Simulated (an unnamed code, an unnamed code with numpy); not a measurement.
# CdS (Greenockite): band edges against volume, part 3 of 3

How do the gap and the masses of CdS (Greenockite) follow its volume? The cell was relaxed beforehand at this level; its volume lies 1.2 % over that of the starting entry.

unnamed code; DFT r2SCAN, scalar-relativistic, plane waves, PAW; PAW set soft_1.

So far, gap on the ground-state mesh (eV): step 2 (tight relaxation) 1.63; step 10 (band edges, V/V0 = 0.96) 1.73; step 12 (band edges, V/V0 = 1.04) 1.53; step 14 (band edges, V/V0 = 0.94) 1.77; step 16 (band edges, V/V0 = 1.06) 1.48.

The database entry behind the starting cell differs from later determinations by our own check (about 0.35 % long), so it need not match the best structure at ambient conditions.

**18. Band edges, V/V0 = 0.91**

input.yaml reads:

```yaml
crystal:
  lattice:
    - [4.0335992859, 0.0, 0.0]
    - [-2.016799643, 3.4931994503, 0.0]
    - [0.0, 0.0, 6.5657692526]
  atoms:
    - { symbol: Cd, position: [0.3333333333, 0.6666666667, -0.0006262117] }
    - { symbol: Cd, position: [0.6666666667, 0.3333333333, 0.4993737883] }
    - { symbol: S, position: [0.3333333333, 0.6666666667, 0.3756262117] }
    - { symbol: S, position: [0.6666666667, 0.3333333333, 0.8756262117] }
kpoints:
  mp_grid: { grid: [6, 6, 4] }
hamiltonian:
  xc: r2scan
  pseudopotentials: { kind: paw, paw: { folder: soft_1 } }
scf:
  occupations: { method: gaussian, width: 0.01 }
  n_extra_bands: 10
output:
  eigenvalues: true
  eigenstates:
    kpoints:
      - [0.0, 0.0, 0.0]
      - [0.005135738, -0.002567869, 0.0]
      - [0.0, 0.00444768, 0.0]
      - [0.0, 0.0, 0.008359797]
      - [0.003631515, 0.001329227, 0.0]
      - [0.003631515, -0.004960742, 0.0]
      - [0.003631515, -0.001815758, 0.005911269]
      - [0.003631515, -0.001815758, -0.005911269]
      [... 98 more points cut here ...]
checkpoint:
  read: start.run
  write: ck
  compress: false
  write_wavefunctions: false
  write_every: 100000
```

Command:

```sh
> dft run input.yaml --threads 8 --pin off --max-ram 16384MiB --backend cpu --events-out ev --progress --plain --runs-dir out
```

Numbers of over 12 decimals in the logs are rounded to 6 here.

What it wrote:

```text
[...]
Crystal: 4 atoms, lattice volume = 92.513 Å³
Basis set: ecut = 500 eV, 2345 PW (Γ), exchange–correlation on 120×120×192 points (64 copies of the dense FFT grid, shifted against one another)
Bands: 36, of which v1, the nominal top of the filled ones, is band 26 counted from 1 (25 counted from 0)
Symmetry: 12 space group operations
[...]
k-points: 21 of 144 (time reversal used)
[...]
--- Band table (eV; the first three rows and the last of 21) ---
  k-point 0: bands = [... 22 lower, 6.8029, 7.6227, 7.6860, 7.6860, 9.5334, 11.0403, 14.6310, 14.6310, ... 6 higher]
  k-point 1: bands = [... 22 lower, 6.9247, 6.9247, 7.5484, 7.5484, 10.3893, 11.1280, 14.4354, 14.6906, ... 6 higher]
  k-point 2: bands = [... 22 lower, 7.2286, 7.2286, 7.2286, 7.2286, 11.1593, 11.1593, 14.3775, 14.3775, ... 6 higher]
  k-point 20: bands = [... 22 lower, 4.8642, 4.8642, 6.3650, 6.3650, 12.6886, 12.6886, 14.0740, 14.0740, ... 6 higher]
[key lines of the parts left out:]
SCF converged after 3 iterations
Free energy (F): -18351.165364 eV
Fermi energy:    8.609703 eV
```

Elapsed: 7.3 s, on 8 threads of Arm Neoverse V2, shared host; peak memory 0.69 GiB.

Principal masses from central differences at 0.008 and 0.03 1/Å; none where several bands meet, where no mass tensor could be fitted or where the gap at the point is too small for a parabola. Band extrema:

| band | point | k1 | k2 | k3 | valleys in the zone | degeneracy | E - E_VBM (eV) | direct gap there (eV) | m1 (m_e) | m2 (m_e) | m3 (m_e) | DOS mass of one valley (m_e) | conductivity mass (m_e) | non-parabolicity (1/eV) |
| --- | --- | --- | --- | --- | --- | --- | --- | --- | --- | --- | --- | --- | --- | --- |
| conduction | Γ | 0 | 0 | 0 | 1 | 1 | 1.847 | 1.847 | 0.158 | 0.171 | 0.171 | 0.167 | 0.167 | - |
| valence | Γ | 0 | 0 | 0 | 1 | 2 | 0 | 1.847 | - | - | - | - | - | - |

The gap is 1.847 eV, +220 meV against the first member of the series.

**19. Cell, V/V0 = 0.88**

The cell differs from the one that the last finished run ended in (a 4.034 → 3.991 Å, b 4.034 → 3.991 Å, c 6.566 → 6.485 Å).

input.yaml reads:

```yaml
crystal:
  lattice:
    - [3.9912337819, 0.0, 0.0]
    - [-1.9956168909, 3.4565098475, 0.0]
    - [0.0, 0.0, 6.4848220767]
  atoms:
    - { symbol: Cd, position: [0.3333333333, 0.6666666667, -0.0009648008] }
    - { symbol: Cd, position: [0.6666666667, 0.3333333333, 0.4990351992] }
    - { symbol: S, position: [0.3333333333, 0.6666666667, 0.3759648008] }
    - { symbol: S, position: [0.6666666667, 0.3333333333, 0.8759648008] }
kpoints:
  mp_grid: { grid: [6, 6, 4] }
hamiltonian:
  xc: r2scan
  pseudopotentials: { kind: paw, paw: { folder: soft_1 } }
scf:
  occupations: { method: gaussian, width: 0.02 }
output:
  forces: true
  stress: true
  eigenvalues: true
relax:
  adjacent_minimum: "off"
  f_tol: 0.001
  max_steps: 60
  cell: { stress_tol: 0.02, fix: [volume] }
```

What it wrote:

```text
[...]
Crystal: 4 atoms, lattice volume = 89.463 Å³
Basis set: ecut = 500 eV, 2297 PW (Γ), exchange–correlation on 120×120×192 points (64 copies of the dense FFT grid, shifted against one another)
Bands: 32, of which v1, the nominal top of the filled ones, is band 26 counted from 1 (25 counted from 0)
Symmetry: 12 space group operations
[...]
cell:  # Å, volume = 89.4629 Å³
    - [3.986051, -2.8830094166162796e-11, 0]
    - [-1.993026, 3.452021, 0]
    - [1.5601758199842353e-19, 0, 6.501696]
  atoms:
    - { symbol: Cd, position: [0.333333, 0.666667, -0.000290174] }
    - { symbol: Cd, position: [0.666667, 0.333333, 0.499710] }
    - { symbol: S, position: [0.333333, 0.666667, 0.375290] }
    - { symbol: S, position: [0.666667, 0.333333, 0.875290] }
[key lines of the parts left out:]
SCF converged after 6 iterations
Free energy (F): -18351.001878 eV
Fermi energy:    9.178551 eV
P = ⅓ Tr σ = 10.2486 GPa (102.486 kbar)
```

Elapsed: 7.2 s, on 8 threads; peak memory 0.62 GiB; 51 s of CPU time.

The pressure is 10.25 GPa.

**20. Band edges, V/V0 = 0.88**

input.yaml reads:

```yaml
crystal:
  lattice:
    - [3.9860510456, 0.0, 0.0]
    - [-1.9930255228, 3.4520214663, 0.0]
    - [0.0, 0.0, 6.5016964076]
  atoms:
    - { symbol: Cd, position: [0.3333333333, 0.6666666667, -0.0002901743] }
    - { symbol: Cd, position: [0.6666666667, 0.3333333333, 0.4997098257] }
    - { symbol: S, position: [0.3333333333, 0.6666666667, 0.3752901743] }
    - { symbol: S, position: [0.6666666667, 0.3333333333, 0.8752901743] }
kpoints:
  mp_grid: { grid: [6, 6, 4] }
hamiltonian:
  xc: r2scan
  pseudopotentials: { kind: paw, paw: { folder: soft_1 } }
scf:
  occupations: { method: gaussian, width: 0.01 }
  n_extra_bands: 10
output:
  eigenvalues: true
  eigenstates:
    kpoints:
      - [0.0, 0.0, 0.0]
      - [0.005075198, -0.002537599, 0.0]
      - [0.0, 0.00439525, 0.0]
      - [0.0, 0.0, 0.008278217]
      - [0.003588707, 0.001313558, 0.0]
      - [0.003588707, -0.004902265, 0.0]
      - [0.003588707, -0.001794353, 0.005853583]
      - [0.003588707, -0.001794353, -0.005853583]
      [... 98 more points cut here ...]
checkpoint:
  read: start.run
  write: ck
  compress: false
  write_wavefunctions: false
  write_every: 100000
```

What it wrote:

```text
[...]
Crystal: 4 atoms, lattice volume = 89.463 Å³
Basis set: ecut = 500 eV, 2297 PW (Γ), exchange–correlation on 120×120×192 points (64 copies of the dense FFT grid, shifted against one another)
Bands: 36, of which v1, the nominal top of the filled ones, is band 26 counted from 1 (25 counted from 0)
Symmetry: 12 space group operations
[...]
k-points: 21 of 144 (time reversal used)
[...]
--- Band table (eV; the first three rows and the last of 21) ---
  k-point 0: bands = [... 22 lower, 7.2810, 8.1422, 8.2195, 8.2195, 10.1375, 11.6228, 15.1473, 15.1473, ... 6 higher]
  k-point 1: bands = [... 22 lower, 7.4099, 7.4099, 8.0727, 8.0727, 11.0010, 11.7113, 14.9325, 15.2071, ... 6 higher]
  k-point 2: bands = [... 22 lower, 7.7324, 7.7324, 7.7324, 7.7324, 11.7595, 11.7595, 14.9331, 14.9331, ... 6 higher]
  k-point 20: bands = [... 22 lower, 5.2326, 5.2326, 6.8009, 6.8009, 13.2522, 13.2522, 14.5787, 14.5787, ... 6 higher]
[key lines of the parts left out:]
SCF converged after 3 iterations
Free energy (F): -18351.001878 eV
Fermi energy:    9.178496 eV
```

The job ended after 7.3 s (8 threads; peak memory 0.68 GiB; 55 s of CPU time).

Principal masses from central differences at 0.008 and 0.03 1/Å; none where several bands meet, where no mass tensor could be fitted or where the gap at the point is too small for a parabola. Band extrema:

| band | point | k1 | k2 | k3 | valleys in the zone | degeneracy | E - E_VBM (eV) | direct gap there (eV) | m1 (m_e) | m2 (m_e) | m3 (m_e) | DOS mass of one valley (m_e) | conductivity mass (m_e) | non-parabolicity (1/eV) |
| --- | --- | --- | --- | --- | --- | --- | --- | --- | --- | --- | --- | --- | --- | --- |
| conduction | Γ | 0 | 0 | 0 | 1 | 1 | 1.918 | 1.918 | 0.161 | 0.176 | 0.176 | 0.171 | 0.17 | - |
| valence | Γ | 0 | 0 | 0 | 1 | 2 | 0 | 1.918 | - | - | - | - | - | - |

The gap is 1.918 eV, +291 meV against the first member of the series.

**21. The series**

This step: DFT r2SCAN, scalar-relativistic, plane waves, PAW; PAW set soft_1 (unnamed code with numpy post-processing).

Volume imposed, shape and ions relaxed. Series, by row:

| V/V0 | strain of the first free axis | strain of the second free axis | pressure (GPa) | volume (Å³/atom) | gap (eV) | VBM | CBM | electron conductivity mass (m_e) | hole conductivity mass (m_e) | next valence level below the top (eV) |
| --- | --- | --- | --- | --- | --- | --- | --- | --- | --- | --- |
| 0.88 | - | - | 10.25 | 22.37 | 1.918 | Γ | Γ | 0.17 | 1.07 | 0.0773 |
| 0.91 | - | - | 7.02 | 23.13 | 1.847 | Γ | Γ | 0.167 | 1.13 | 0.0633 |
| 0.94 | - | - | 4.29 | 23.89 | 1.774 | Γ | Γ | 0.163 | 1.18 | 0.0532 |
| 0.96 | - | - | 2.7 | 24.4 | 1.725 | Γ | Γ | 0.161 | 1.22 | 0.0477 |
| 0.98 | - | - | 1.28 | 24.91 | 1.676 | Γ | Γ | 0.158 | 1.25 | 0.0426 |
| 1 | - | - | 0 | 25.42 | 1.627 | Γ | Γ | 0.156 | 1.29 | 0.0389 |
| 1.02 | - | - | -1.14 | 25.92 | 1.578 | Γ | Γ | 0.153 | 1.33 | 0.0351 |
| 1.04 | - | - | -2.17 | 26.43 | 1.53 | Γ | Γ | 0.151 | 1.36 | 0.0318 |
| 1.06 | - | - | -3.09 | 26.94 | 1.482 | Γ | Γ | 0.149 | 1.4 | 0.0285 |

**22. Results**

```
V/V0 = 0.88 : gap 1.918 eV, electron conductivity mass 0.17 mₑ, pressure 10.2 GPa
V/V0 = 0.91 : gap 1.847 eV, electron conductivity mass 0.167 mₑ, pressure 7.0 GPa
V/V0 = 0.94 : gap 1.774 eV, electron conductivity mass 0.163 mₑ, pressure 4.3 GPa
V/V0 = 0.96 : gap 1.725 eV, electron conductivity mass 0.161 mₑ, pressure 2.7 GPa
V/V0 = 0.98 : gap 1.676 eV, electron conductivity mass 0.158 mₑ, pressure 1.3 GPa
V/V0 = 1    : gap 1.627 eV, electron conductivity mass 0.156 mₑ, pressure 0.0 GPa
V/V0 = 1.02 : gap 1.578 eV, electron conductivity mass 0.153 mₑ, pressure -1.1 GPa
V/V0 = 1.04 : gap 1.530 eV, electron conductivity mass 0.151 mₑ, pressure -2.2 GPa
V/V0 = 1.06 : gap 1.482 eV, electron conductivity mass 0.149 mₑ, pressure -3.1 GPa
```

In words: A parabola through the 5 volumes nearest rest with the conduction minimum at Γ gives dE_g/dlnV = -2.45 eV at V/V0 = 1, and the pressures give a bulk modulus of 61 GPa there, so the gap moves by 40 meV/GPa. The structure type is kept, and no dislocations or phase changes relieve the strain. Masses in the series are curvatures where the edge is a single band and thermal averages where it is degenerate or crowded, so they are not all alike in kind. Semilocal functionals usually give gaps that are too small, and light masses that are too light along with them. Spin–orbit coupling is left out, which can shift and split bands of the heavier elements. The PAW files were made for PBE, whichever functional acts on the valence electrons.

[Launcher and loader lines and one remark on files are left out of these logs.]

[Logs are printed without paths, hosts, clocks, repeated set-up lines and the standing remarks that a program may print on its own settings, such as how far it seeks lower states.]

[Hosts, paths, dates, database ids (printed as entryN), source tags and the programs' standing remarks are cut or masked in the printed files.]
